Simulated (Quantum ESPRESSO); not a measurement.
# CsBr (Pm-3m): zone-centre phonons, part 2 of 2

Aim: the zone-centre modes of CsBr (Pm-3m).

Quantum ESPRESSO 7.5; DFT LDA, scalar-relativistic, plane waves, PseudoDojo norm-conserving pseudopotentials.

So far. Step 2 (A first look): A gap of 4.1 eV opens on this mesh, so the crystal is taken as an insulator; the start stands at -1.7 GPa. Step 4 (Self-consistent run for the response): The cell stands at -0.008 GPa, close enough for phonons. The relaxed cell has a = 4.138 Å (conventional setting).

The database entry behind the starting cell differs from later determinations by our own check (0.1 to 0.3 % short, probably kX units), so it need not match the best structure at ambient conditions.

## (5) Zone-centre response

At q = 0 one unit cell holds all displacements; symmetry groups them into irreducible representations that are solved one by one. The response to a field gives ε∞ and the Born charges, which polar modes need.

The input, ph.in:

```
phonons
&inputph
   prefix = 'x'
   outdir = './tmp'
   fildyn = 'g.dyn'
   tr2_ph = 1.0d-18
   epsil = .true.
/
0.000000000000 0.000000000000 0.000000000000
```

Launch:

```bash
$ OMP_NUM_THREADS=1 mpirun -n 4 ph.x -nk 4 -in ph.in > ph.out
```

The log of the run:

```text
[banners, grids, parts of the stress and lines that vanish by symmetry left out]
[banner, memory and clock lines left out]
Program PHONON v.7.5

     ./tmp/x.save/

     IMPORTANT: XC functional enforced from input :
     Exchange-correlation= PW
                           (   1   4   0   0   0   0   0)
     Any further DFT definition will be discarded
     Please, verify this is what you really want

     G-vector sticks info

     Reading collected, re-writing distributed wavefunctions in ./tmp/

     Number and degeneracy of irreps per q-point
       N         xq(1)         xq(2)         xq(3)   N irreps
       1   0.000000000   0.000000000   0.000000000       2
        3   3

     Calculation of q =    0.0000000   0.0000000   0.0000000

     phonons

     bravais-lattice index     =            1
     lattice parameter (alat)  =       7.8190  a.u.
     unit-cell volume          =     478.0239 (a.u.)^3
     number of atoms/cell      =            2
     number of atomic types    =            2
     kinetic-energy cut-off    =      48.0000  Ry
     charge density cut-off    =     192.0000  Ry
     convergence threshold     =      1.0E-18
     beta                      =       0.7000
     number of iterations used =            4
     Exchange-correlation= PW
                           (   1   4   0   0   0   0   0)

     celldm(1)=    7.81898  celldm(2)=    0.00000  celldm(3)=    0.00000
     celldm(4)=    0.00000  celldm(5)=    0.00000  celldm(6)=    0.00000

     crystal axes: (cart. coord. in units of alat)
               a(1) = (  1.0000  0.0000  0.0000 )
               a(2) = (  0.0000  1.0000  0.0000 )
               a(3) = (  0.0000  0.0000  1.0000 )

     reciprocal axes: (cart. coord. in units 2 pi/alat)
               b(1) = (  1.0000  0.0000  0.0000 )
               b(2) = (  0.0000  1.0000  0.0000 )
               b(3) = (  0.0000  0.0000  1.0000 )

     Atoms inside the unit cell:

     Cartesian axes

     site n.  atom      mass           positions (alat units)
        1  Cs    132.9055   tau(    1) = (    0.00000    0.00000    0.00000  )
        2  Br     79.9040   tau(    2) = (    0.50000    0.50000    0.50000  )

     Computing dynamical matrix for
                    q = (   0.0000000   0.0000000   0.0000000 )

     49 Sym.Ops. (with q -> -q+G )

     G cutoff =  297.3317  (  21559 G-vectors)     FFT grid: ( 36, 36, 36)
     number of k points=    20
                       cart. coord. in units 2pi/alat
        k(    1) = (   0.0000000   0.0000000   0.0000000), wk =   0.0092593
        k(    2) = (   0.0000000   0.0000000   0.1666667), wk =   0.0555556
        k(    3) = (   0.0000000   0.0000000   0.3333333), wk =   0.0555556
        [... further k-points left out ...]

     PseudoPot. # 1 for Cs read from file:
     ./pseudo/Cs.upf
     Pseudo is Norm-conserving + core correction, Zval =  9.0
     Using radial grid of 2328 points,  8 beta functions with:
                l(1) =   0
                l(2) =   0
                l(3) =   1
                l(4) =   1
                l(5) =   2
                l(6) =   2
                l(7) =   3
                l(8) =   3

     PseudoPot. # 2 for Br read from file:
     ./pseudo/Br.upf
     Pseudo is Norm-conserving + core correction, Zval =  7.0
     Using radial grid of 1084 points,  6 beta functions with:
                l(1) =   0
                l(2) =   0
                l(3) =   1
                l(4) =   1
                l(5) =   2
                l(6) =   2

     Mode symmetry, O_h (m-3m)  point group:

     Electric field:
     Dielectric constant
     Born effective charges as d Force / d E

     Atomic displacements:
     There are    2 irreducible representations

     Representation     1      3 modes -  To be done

     Representation     2      3 modes -  To be done

     Alpha used in Ewald sum =   1.9000

     Electric Fields Calculation

      iter #   1   av.it.:   5.7
      thresh= 1.000E-02 alpha_mix =  0.700 |ddv_scf|^2 =  2.290E-07

      iter #   2   av.it.:  11.6
      thresh= 4.785E-05 alpha_mix =  0.700 |ddv_scf|^2 =  1.618E-08

      iter #   3   av.it.:  11.2
      thresh= 1.272E-05 alpha_mix =  0.700 |ddv_scf|^2 =  2.269E-10

      iter #   4   av.it.:  11.3
      thresh= 1.506E-06 alpha_mix =  0.700 |ddv_scf|^2 =  2.326E-11

      iter #   5   av.it.:  11.1
      thresh= 4.823E-07 alpha_mix =  0.700 |ddv_scf|^2 =  3.735E-13

      iter #   6   av.it.:  11.2
      thresh= 6.111E-08 alpha_mix =  0.700 |ddv_scf|^2 =  1.190E-15

      iter #   7   av.it.:  11.6
      thresh= 3.450E-09 alpha_mix =  0.700 |ddv_scf|^2 =  5.047E-17

      iter #   8   av.it.:  11.7
      thresh= 7.104E-10 alpha_mix =  0.700 |ddv_scf|^2 =  3.330E-20

     End of electric fields calculation

          Dielectric constant in cartesian axis

          (       3.392103364       0.000000000       0.000000000 )
          (       0.000000000       3.392103364       0.000000000 )
          (       0.000000000       0.000000000       3.392103364 )

          Effective charges (d Force / dE) in cartesian axis without acoustic sum rule applied (asr)

           atom    1  Cs    Mean Z*:        1.33025
      Ex  (        1.33025        0.00000        0.00000 )
      Ey  (        0.00000        1.33025        0.00000 )
      Ez  (        0.00000        0.00000        1.33025 )
           atom    2  Br    Mean Z*:       -1.33474
      Ex  (       -1.33474        0.00000        0.00000 )
      Ey  (        0.00000       -1.33474        0.00000 )
      Ez  (        0.00000        0.00000       -1.33474 )

          Effective charges Sum: Mean:       -0.00449
             -0.00449        0.00000        0.00000
              0.00000       -0.00449        0.00000
              0.00000        0.00000       -0.00449

          Effective charges (d Force / dE) in cartesian axis with asr applied:
           atom    1  Cs    Mean Z*:        1.33250
      E*x (        1.33250        0.00000        0.00000 )
      E*y (        0.00000        1.33250        0.00000 )
      E*z (        0.00000        0.00000        1.33250 )
           atom    2  Br    Mean Z*:       -1.33250
      E*x (       -1.33250        0.00000        0.00000 )
      E*y (        0.00000       -1.33250        0.00000 )
      E*z (        0.00000        0.00000       -1.33250 )

     Representation #   1 modes #   1   2   3

     Self-consistent Calculation

      iter #   1   av.it.:   4.9
      thresh= 1.000E-02 alpha_mix =  0.700 |ddv_scf|^2 =  3.094E-07

      iter #   2   av.it.:  11.1
      thresh= 5.562E-05 alpha_mix =  0.700 |ddv_scf|^2 =  5.422E-08

      iter #   3   av.it.:  11.1
      thresh= 2.329E-05 alpha_mix =  0.700 |ddv_scf|^2 =  3.578E-10

      iter #   4   av.it.:  11.5
      thresh= 1.892E-06 alpha_mix =  0.700 |ddv_scf|^2 =  1.203E-11

      iter #   5   av.it.:  11.6
      thresh= 3.468E-07 alpha_mix =  0.700 |ddv_scf|^2 =  3.720E-13

      iter #   6   av.it.:  11.3
      thresh= 6.099E-08 alpha_mix =  0.700 |ddv_scf|^2 =  5.628E-16

[...]
End of self-consistent calculation

     Convergence has been achieved

     Representation #   2 modes #   4   5   6

     Self-consistent Calculation

[...]
iter #   2   av.it.:  11.1
      thresh= 5.634E-05 alpha_mix =  0.700 |ddv_scf|^2 =  5.512E-08

      iter #   3   av.it.:  11.1
      thresh= 2.348E-05 alpha_mix =  0.700 |ddv_scf|^2 =  4.090E-10

      iter #   4   av.it.:  11.0
      thresh= 2.022E-06 alpha_mix =  0.700 |ddv_scf|^2 =  1.136E-11

      iter #   5   av.it.:  11.6
      thresh= 3.370E-07 alpha_mix =  0.700 |ddv_scf|^2 =  1.125E-13

      iter #   6   av.it.:  11.4
      thresh= 3.355E-08 alpha_mix =  0.700 |ddv_scf|^2 =  4.785E-16

      iter #   7   av.it.:  11.0
      thresh= 2.187E-09 alpha_mix =  0.700 |ddv_scf|^2 =  3.422E-17

      iter #   8   av.it.:  11.4
      thresh= 5.850E-10 alpha_mix =  0.700 |ddv_scf|^2 =  2.308E-19

     End of self-consistent calculation

     Convergence has been achieved

     Number of q in the star =    1
     List of q in the star:
          1   0.000000000   0.000000000   0.000000000

          Dielectric constant in cartesian axis

          (       3.392103364       0.000000000       0.000000000 )
          (       0.000000000       3.392103364       0.000000000 )
          (       0.000000000       0.000000000       3.392103364 )

          Effective charges (d Force / dE) in cartesian axis without acoustic sum rule applied (asr)

           atom    1  Cs    Mean Z*:        1.33025
      Ex  (        1.33025        0.00000        0.00000 )
      Ey  (        0.00000        1.33025        0.00000 )
      Ez  (        0.00000        0.00000        1.33025 )
           atom    2  Br    Mean Z*:       -1.33474
      Ex  (       -1.33474        0.00000        0.00000 )
      Ey  (        0.00000       -1.33474        0.00000 )
      Ez  (        0.00000        0.00000       -1.33474 )

          Effective charges Sum: Mean:       -0.00449
             -0.00449        0.00000        0.00000
              0.00000       -0.00449        0.00000
              0.00000        0.00000       -0.00449

          Effective charges (d Force / dE) in cartesian axis with asr applied:
           atom    1  Cs    Mean Z*:        1.33250
      E*x (        1.33250        0.00000        0.00000 )
      E*y (        0.00000        1.33250        0.00000 )
      E*z (        0.00000        0.00000        1.33250 )
           atom    2  Br    Mean Z*:       -1.33250
      E*x (       -1.33250        0.00000        0.00000 )
      E*y (        0.00000       -1.33250        0.00000 )
      E*z (        0.00000        0.00000       -1.33250 )

     Diagonalizing the dynamical matrix

     q = (    0.000000000   0.000000000   0.000000000 )

 **************************************************************************
     freq (    1) =       0.013849 [THz] =       0.461944 [cm-1]
     freq (    2) =       0.013849 [THz] =       0.461944 [cm-1]
     freq (    3) =       0.013849 [THz] =       0.461944 [cm-1]
     freq (    4) =       2.449654 [THz] =      81.711666 [cm-1]
     freq (    5) =       2.449654 [THz] =      81.711666 [cm-1]
     freq (    6) =       2.449654 [THz] =      81.711666 [cm-1]
 **************************************************************************

     Mode symmetry, O_h (m-3m)  point group:

     freq (   1-   3) =          0.5  [cm-1]   --> T_1u G_15  G_4- I
     freq (   4-   6) =         81.7  [cm-1]   --> T_1u G_15  G_4- I
```

Wall time 23 s (4 MPI ranks of Intel Xeon 6975P-C (Granite Rapids), shared host).

This step gave:

| Item | Value |
| --- | --- |
| miss of the charge sum rule | 0.004490 e |
| largest acoustic frequency at the zone centre before the sum rule | 0.46 cm⁻¹ |
| highest optical zone-centre mode (no LO-TO term) | 81.71 cm⁻¹ |
| lowest optical zone-centre mode | 81.71 cm⁻¹ |
| mean high-frequency dielectric constant | 3.392 |
| largest Born charge in size (third of the trace) | 1.335 e |

Born charge (rows field, columns displacement), before the sum rule (e), principal values of the symmetric part by kind of site:

```tsv
atom	atoms with these values	low	middle	high	mean
Cs1	1	1.33	1.33	1.33	1.33
Br2	1	-1.33	-1.33	-1.33	-1.33
```

In full for Br2:

```
-1.33  0.00  0.00
 0.00 -1.33  0.00
 0.00  0.00 -1.33
```

High-frequency dielectric tensor:

```
3.39 0.00 0.00
0.00 3.39 0.00
0.00 0.00 3.39
```

The acoustic modes at Γ come out as far as 0.5 cm⁻¹ from zero, where they should vanish, a small numerical error; the Born charges miss their sum rule by 0.0045 e, which is good.

## (6) Zone-centre analysis

A rigid shift of the crystal must cost nothing, but grids and finite bases break this; the acoustic sum rule is imposed before the matrix is diagonalised again. With Born charges the intensities follow, and the static dielectric tensor.

The input, dynmat.in:

```
&input
   fildyn = 'g.dyn'
   asr = 'simple'
   fileig = 'dynmat.eig'
   lperm = .true.
/
```

Launch:

```bash
$ dynmat.x -in dynmat.in > dynmat.out
```

The log of the run:

```text
[banner, memory and clock lines left out]
Program DYNMAT v.7.5

     Reading Dynamical Matrix from file g.dyn
     ...Force constants read
     ...epsilon and Z* read
     A direction for q was not specified:TO-LO splitting will be absent

     Polarizability (A^3 units)
     multiply by 0.556369 for Clausius-Mossotti correction
        13.484134    0.000000    0.000000
         0.000000   13.484134    0.000000
         0.000000    0.000000   13.484134

     IR activities are in (D/A)^2/amu units

# mode   [cm-1]    [THz]      IR
    1     -0.00   -0.0000    0.0000
    2     -0.00   -0.0000    0.0000
    3     -0.00   -0.0000    0.0000
    4     81.71    2.4496    0.8209
    5     81.71    2.4496    0.8209
    6     81.71    2.4496    0.8209

Electronic dielectric permittivity tensor (relative, adimensional)
         3.392103    0.000000    0.000000
         0.000000    3.392103    0.000000
         0.000000    0.000000    3.392103

 ... with zone-center polar mode contributions
         7.093985    0.000000    0.000000
         0.000000    7.093985    0.000000
         0.000000    0.000000    7.093985
```

The job ended after 0.66 s (1 thread).

This step gave:

```
mean static dielectric constant : 7.094
```

Unit eigenvectors of the mass-weighted matrix after the sum rule; no LO-TO term. The modes at Γ (shares of kinetic energy by element, %):

```tsv
mode	frequency (cm⁻¹)	symmetry	Cs %	Br %
1	0.0	acoustic	62	38
2	0.0	acoustic	62	38
3	0.0	acoustic	62	38
4	81.7	T1u	38	62
5	81.7	T1u	38	62
6	81.7	T1u	38	62
```

Displacements in mode 5 (81.7 cm⁻¹), the largest set to 1:
```
Cs1  0.00  0.00 -0.60
Br2  0.00  0.00  1.00
```

Degenerate modes summed, no LO-TO term. Infrared lines, with heights relative to the strongest:

```tsv
position (cm⁻¹)	lines merged	label	IR intensity, relative
82	3	T1u	100
```

Static dielectric tensor (ions relaxed, fixed cell):

```
7.09 0.00 0.00
0.00 7.09 0.00
0.00 0.00 7.09
```

The rule moves no optical mode by more than 0.1 cm⁻¹.

## (7) Modes along a direction of q (1 0 0)

A longitudinal polar mode sets up a macroscopic field that stiffens it; the term hangs on the direction from which q goes to zero.

The input, dynmat.in:

```
&input
   fildyn = 'g.dyn'
   asr = 'simple'
   fileig = 'dynmat.eig'
   q(1) = 1.0
   q(2) = 0.0
   q(3) = 0.0
/
```

Launch:

```bash
$ dynmat.x -in dynmat.in > dynmat.out
```

The log of the run:

```text
[banner, memory and clock lines left out]
Program DYNMAT v.7.5

     Reading Dynamical Matrix from file g.dyn
     ...Force constants read
     ...epsilon and Z* read

     Polarizability (A^3 units)
     multiply by 0.556369 for Clausius-Mossotti correction
        13.484134    0.000000    0.000000
         0.000000   13.484134    0.000000
         0.000000    0.000000   13.484134

     IR activities are in (D/A)^2/amu units

# mode   [cm-1]    [THz]      IR
    1     -0.00   -0.0000    0.0000
    2     -0.00   -0.0000    0.0000
    3      0.00    0.0000    0.0000
    4     81.71    2.4496    0.8209
    5     81.71    2.4496    0.8209
    6    118.17    3.5425    0.8209
```

The job ended after 0.64 s (1 thread).

Numbers from this step:

```yaml
highest_mode_moved_by_the_lo_to_term: 118.2 cm⁻¹
```

Zone-centre frequencies as printed; negative means imaginary. Modes:

```tsv
mode	frequency (cm⁻¹)
1	0
2	0
3	0
4	81.71
5	81.71
6	118.2
```

The field moves one mode, from 82 to 118 cm⁻¹; the others stay.

## (8) Summary of results

- space group after relaxation: Pm-3m
- volume per atom: 35.4 Å³
- gap on the k-mesh: 4.53 eV
- highest optical zone-centre mode (no LO-TO term): 81.7 cm⁻¹
- highest mode moved by the LO-TO term: 118.2 cm⁻¹
- mean high-frequency dielectric constant: 3.39
- largest Born charge in size (third of the trace): 1.33 e
- mean static dielectric constant: 7.09
- imaginary optical modes at the zone centre (no q mesh in this session): none

In words: At the LDA level the optical modes of CsBr (Pm-3m) at the zone centre (no LO-TO term) lie at 82 cm⁻¹. Along the directions run, the highest mode that the macroscopic field moves lies at 118 cm⁻¹. Lattice motion raises the mean dielectric constant from 3.392 to 7.094. The Born charge of Br is -1.335 e against a formal charge of -1, somewhat above it. The Lyddane-Sachs-Teller relation holds: (ωLO/ωTO)² is 2.09 and ε₀/ε∞ is 2.09. Left out of this account: PBE with PseudoDojo NC, since it is gradient-corrected and no frozen-mode check or second program bears its response out; PBEsol with PseudoDojo NC, since it is gradient-corrected and no frozen-mode check or second program bears its response out. What is said of the levels holds for those shown. These are harmonic frequencies at zero temperature: anharmonic shifts and linewidths and thermal expansion are left out. Spin-orbit coupling is left out, which can matter for the heavy elements here.

[Host names and launcher messages were left out of these logs when they were recorded.]

[Logs are printed without paths, hosts, clocks, repeated set-up lines and the standing remarks that a program may print on its own settings, such as how far it seeks lower states.]

[Hosts, paths, dates, database ids (printed as entryN), source tags and the programs' standing remarks are cut or masked in the printed files.]
